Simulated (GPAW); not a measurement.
# Collinear magnetic orders of CoRh2O4 with GPAW

Wanted: the moments of CoRh2O4 and the energy of each order that was tried.

Main program and level: GPAW 26.7.0; PBE with U = 3.5 eV on Co d and U = 2 eV on Rh d; plane waves with GPAW's PAW setups, scalar-relativistic.

The experiments to compare with:

For CoRh2O4, cubic spinel (loose polycrystalline powder, 4 K), “Spin order and dynamics in the diamond-lattice Heisenberg antiferromagnets CuRh2O4 and CoRh2O4” (2017, arxiv:1706.05881) gives, by neutron powder diffraction, magnetic Rietveld: moment (ordered moment per Co) 3.11 ± 0.05 μB [refined composition is Co1.1Rh1.9O4, slightly Co-rich].

Most raw output is cut from this account.

## Step 1: The structure

The structure is cubic, space group Fd-3m (No. 227). The conventional cell has a = 8.504 Å, b = 8.504 Å, c = 8.504 Å, α = 90.00°, β = 90.00°, γ = 90.00°. Co has 4 O at 1.97 Å nearest. Rh has 6 O at 2.05 Å nearest. Nearest to O lie 1 Co at 1.97 Å and 3 Rh at 2.05 Å. Farther neighbours and most contacts between anions are not listed.

Coordinates:

```cif
data_structure
_symmetry_space_group_name_H-M 'Fd-3m:1'
_symmetry_Int_Tables_number 227
_cell_length_a 8.5036
_cell_length_b 8.5036
_cell_length_c 8.5036
_cell_angle_alpha 90.000
_cell_angle_beta 90.000
_cell_angle_gamma 90.000
_cell_volume 614.90
loop_
_atom_site_label
_atom_site_type_symbol
_atom_site_symmetry_multiplicity
_atom_site_Wyckoff_symbol
_atom_site_fract_x
_atom_site_fract_y
_atom_site_fract_z
_atom_site_occupancy
Co1 Co 8 a 0.50000 0.00000 0.50000 1
Rh1 Rh 16 d 0.37500 0.87500 0.12500 1
O1 O 32 e 0.11614 0.38386 0.11614 1
```

The cell comes from a database of computed structures and need not be the stable phase.

## Step 2: Order 1, typed as ferro ++++++

Parallel moments need no larger cell; this start tests for a ferromagnetic state only. A Hubbard U of customary size acts on the open shell; it was not fitted to this crystal.

The input, order1.py:

```python
import json
import numpy as np
from ase import Atoms
from ase.parallel import paropen, parprint
from gpaw import GPAW

atoms = Atoms(['Co', 'Co', 'Rh', 'Rh', 'Rh', 'Rh', 'O', 'O', 'O', 'O', 'O', 'O', 'O', 'O'],
    cell=[[0.0, 4.25179116, 4.25179116],
         [4.25179116, 0.0, 4.25179116],
         [4.25179116, 4.25179116, 0.0]],
    scaled_positions=[[0.5, 0.5, 0.5],
         [0.75, 0.75, 0.75],
         [0.125, 0.125, 0.625],
         [0.125, 0.125, 0.125],
         [0.125, 0.625, 0.125],
         [0.625, 0.125, 0.125],
         [0.88386296, 0.34841111, 0.88386296],
         [0.88386296, 0.88386296, 0.88386296],
         [0.88386296, 0.88386296, 0.34841111],
         [0.36613704, 0.36613703, 0.9015889],
         [0.36613703, 0.9015889, 0.36613704],
         [0.34841111, 0.88386296, 0.88386296],
         [0.36613704, 0.36613703, 0.36613704],
         [0.9015889, 0.36613704, 0.36613703]],
    pbc=True,
    magmoms=[3.0, 3.0, 1.0, 1.0, 1.0, 1.0, 0.0, 0.0, 0.0, 0.0, 0.0, 0.0, 0.0, 0.0])
atoms.calc = GPAW(mode={'name': 'pw', 'ecut': 700},
    xc='PBE',
    kpts={'size': (6, 6, 6), 'gamma': True},
    occupations={'name': 'fermi-dirac', 'width': 0.02},
    convergence={'density': 1e-05, 'energy': 1e-05},
    maxiter=200,
    setups={'Co': ':d,3.5', 'Rh': ':d,2.0'},
    txt='order1.txt')
e = atoms.get_potential_energy(force_consistent=True)
res = {'free_energy': e, 'energy_sigma0': atoms.get_potential_energy(), 'fermi_energy': atoms.calc.get_fermi_level()}
res['moments'] = atoms.get_magnetic_moments().tolist()
res['total'] = atoms.get_magnetic_moment()
parprint('site moments (muB):', np.round(res['moments'], 3))
parprint(f"total moment: {res['total']:.3f} muB")
parprint(f'free energy: {e:.6f} eV')
atoms.calc.write('order1.gpw')
with paropen('results.json', 'w') as f:
    json.dump(res, f)
```

Command:

```sh
$ OMP_NUM_THREADS=1 mpirun -n 4 gpaw python order1.py > order1.log
```

It took 4 min on 4 MPI ranks of Intel Xeon Platinum 8375C at 2.90GHz (Ice Lake), shared host; peak memory 1.9 GiB.

Spin moment in the augmentation sphere by atom:

```csv
atom,spin moment in the augmentation sphere (μB)
Co1,2.59
Co2,2.59
Rh3,0.05
Rh4,0.05
Rh5,0.05
Rh6,0.05
O7,0.03
O8,0.03
O9,0.03
O10,0.03
O11,0.03
O12,0.03
O13,0.03
O14,0.03
```

Numbers from this step:

```yaml
magnetization: 6.000 μB
final_state: ferromagnetic
```

The moments seeded on 4 Rh atoms fell under 0.15 μB.

After 15 cycles the largest moment stands at 2.59 μB.

## Step 3: Order 2, typed as antiferro +-++--

An opposed order shows whether the pairs that it reverses prefer unlike signs.

order2.py is the script of step 2 with these lines changed:

```diff
@@ -25,3 +25,3 @@
     pbc=True,
-    magmoms=[3.0, 3.0, 1.0, 1.0, 1.0, 1.0, 0.0, 0.0, 0.0, 0.0, 0.0, 0.0, 0.0, 0.0])
+    magmoms=[3.0, -3.0, 1.0, 1.0, -1.0, -1.0, 0.0, 0.0, 0.0, 0.0, 0.0, 0.0, 0.0, 0.0])
 atoms.calc = GPAW(mode={'name': 'pw', 'ecut': 700},
@@ -33,3 +33,3 @@
     setups={'Co': ':d,3.5', 'Rh': ':d,2.0'},
-    txt='order1.txt')
+    txt='order2.txt')
 e = atoms.get_potential_energy(force_consistent=True)
@@ -41,3 +41,3 @@
 parprint(f'free energy: {e:.6f} eV')
-atoms.calc.write('order1.gpw')
+atoms.calc.write('order2.gpw')
 with paropen('results.json', 'w') as f:
```

Command:

```sh
$ OMP_NUM_THREADS=1 mpirun -n 4 gpaw python order2.py > order2.log
```

Run time: 13 min. Hardware: 4 MPI ranks; peak memory 2.4 GiB.

Spin moment in the augmentation sphere by atom:

```csv
atom,spin moment in the augmentation sphere (μB)
Co1,2.58
Co2,-2.58
Rh3,0.00
Rh4,0.00
Rh5,0.00
Rh6,0.00
O7,-0.02
O8,-0.02
O9,-0.02
O10,0.02
O11,0.02
O12,-0.02
O13,0.02
O14,0.02
```

This step gave:

```
magnetization : 0 μB
final state   : antiferromagnetic
```

The moments seeded on 4 Rh atoms fell under 0.15 μB.

It lies 2.14 meV a seeded atom under the first start, and its largest moment is 2.58 μB against 2.59 μB.

## Step 4: Run 3 (ferri +-+++-)

order3.py is the script of step 3 with these lines changed:

```diff
@@ -25,3 +25,3 @@
     pbc=True,
-    magmoms=[3.0, -3.0, 1.0, 1.0, -1.0, -1.0, 0.0, 0.0, 0.0, 0.0, 0.0, 0.0, 0.0, 0.0])
+    magmoms=[3.0, -3.0, 1.0, 1.0, 1.0, -1.0, 0.0, 0.0, 0.0, 0.0, 0.0, 0.0, 0.0, 0.0])
 atoms.calc = GPAW(mode={'name': 'pw', 'ecut': 700},
@@ -33,3 +33,3 @@
     setups={'Co': ':d,3.5', 'Rh': ':d,2.0'},
-    txt='order2.txt')
+    txt='order3.txt')
 e = atoms.get_potential_energy(force_consistent=True)
@@ -41,3 +41,3 @@
 parprint(f'free energy: {e:.6f} eV')
-atoms.calc.write('order2.gpw')
+atoms.calc.write('order3.gpw')
 with paropen('results.json', 'w') as f:
```

Command:

```sh
$ OMP_NUM_THREADS=1 mpirun -n 4 gpaw python order3.py > order3.log
```

Elapsed: 9.9 min, on 4 MPI ranks; peak memory 2.1 GiB; 38 min of CPU time.

Spin moment in the augmentation sphere by atom:

```csv
atom,spin moment in the augmentation sphere (μB)
Co1,2.58
Co2,-2.58
Rh3,0.00
Rh4,0.00
Rh5,0.00
Rh6,0.00
O7,-0.02
O8,-0.02
O9,-0.02
O10,0.02
O11,0.02
O12,-0.02
O13,0.02
O14,0.02
```

Numbers from this step:

| Quantity | Value |
| --- | --- |
| magnetization | 0 μB |
| final state | antiferromagnetic |

The moments seeded on 4 Rh atoms fell under 0.15 μB.

It lies 2.14 meV a seeded atom under the first start, and its largest moment is 2.58 μB against 2.59 μB.

## Step 5: Order 4, typed as no spin polarisation

A run without seeds gives the energy of the state without moments.

nospin.py is the script of step 4 with these lines changed:

```diff
@@ -24,4 +24,3 @@
          [0.9015889, 0.36613704, 0.36613703]],
-    pbc=True,
-    magmoms=[3.0, -3.0, 1.0, 1.0, 1.0, -1.0, 0.0, 0.0, 0.0, 0.0, 0.0, 0.0, 0.0, 0.0])
+    pbc=True)
 atoms.calc = GPAW(mode={'name': 'pw', 'ecut': 700},
@@ -33,11 +32,7 @@
     setups={'Co': ':d,3.5', 'Rh': ':d,2.0'},
-    txt='order3.txt')
+    txt='nospin.txt')
 e = atoms.get_potential_energy(force_consistent=True)
 res = {'free_energy': e, 'energy_sigma0': atoms.get_potential_energy(), 'fermi_energy': atoms.calc.get_fermi_level()}
-res['moments'] = atoms.get_magnetic_moments().tolist()
-res['total'] = atoms.get_magnetic_moment()
-parprint('site moments (muB):', np.round(res['moments'], 3))
-parprint(f"total moment: {res['total']:.3f} muB")
 parprint(f'free energy: {e:.6f} eV')
-atoms.calc.write('order3.gpw')
+atoms.calc.write('nospin.gpw')
 with paropen('results.json', 'w') as f:
```

Command:

```sh
$ OMP_NUM_THREADS=1 mpirun -n 4 gpaw python nospin.py > nospin.log
```

Wall time 3.2 min (4 MPI ranks); peak memory 1.5 GiB; 12 min of CPU time.

Read from the output:

- final state: non-magnetic (no spin polarisation)

It lies 1154 meV a seeded atom over the first start.

## Step 6: Energies of the orders

These are free energies at a smearing of 0.02 eV, so its entropy term is in the differences. They are divided by the number of seeded atoms, so that cells of unlike size compare.

Orders:

```csv
start,final state,typed order kept,energy over the lowest (meV a seeded atom),largest site moment (μB),net moment (μB a primitive cell),mesh matched,CPU time (s)
ferro ++++++,ferromagnetic,no,2.136,2.588,6,yes,940.8
antiferro +-++--,antiferromagnetic,no,0,2.584,0,yes,2975
ferri +-+++-,antiferromagnetic,no,0,2.584,0,yes,2302
no spin polarisation,non-magnetic,-,1156,0,0,yes,713.6
```

## Step 7: What came out

```json
{"lowest state found": "antiferromagnetic (typed antiferro +-++--)", "largest site moment": "2.58 μB", "next state": "ferromagnetic, 2.14 meV a seeded atom higher", "run without spin seeds, over the lowest": "1156 meV a seeded atom"}
```

**Reading.** The lowest state found is antiferromagnetic, reached from the start antiferro +-++--, with moments up to 2.58 μB. The two lowest states lie so close that the mesh, the functional or spin–orbit coupling could swap them. The divisor counts seeded atoms that end without a moment (4 of 6 in the lowest run); counted by the atoms that keep one, the energies are 3 times larger. Under a U a spinless open shell is left with part-filled orbitals, which the U penalises, so its energy is no clean measure of what the moments gain. Only 4 starts are shown; other collinear patterns, canted and longer-period orders are not. Computed site moments are spin alone, inside the augmentation sphere; measured ones also hold the orbital part and what lies outside the sphere, and fluctuations can lower them. Under a U a part-filled d shell can order its orbitals; no such lower state was searched for, and the cell's symmetry can forbid it.

Calculation against experiment:

```
        quantity  measured  PBE with U = 3.5 eV on Co d and U = 2 eV on Rh d
moment (Co) (μB)      3.11                                    2.58 (-16.9 %)
```

Measured values from arxiv:1706.05881 (2017).

How well it matches: The moment is off by -16.9 %. No cell relaxation is part of this session.

[Logs and program files are shortened in this print: banners, set-up blocks, solver, clock and traceback lines can be left out without a mark of their own.]

[Logs are printed without paths, hosts, clocks, repeated set-up lines and the standing remarks that a program may print on its own settings, such as how far it seeks lower states.]

[Hosts, paths, dates, database ids (printed as entryN), source tags and the programs' standing remarks are cut or masked in the printed files.]

[Where a cell is said to come from a database of computed structures, the database is the Materials Project.]
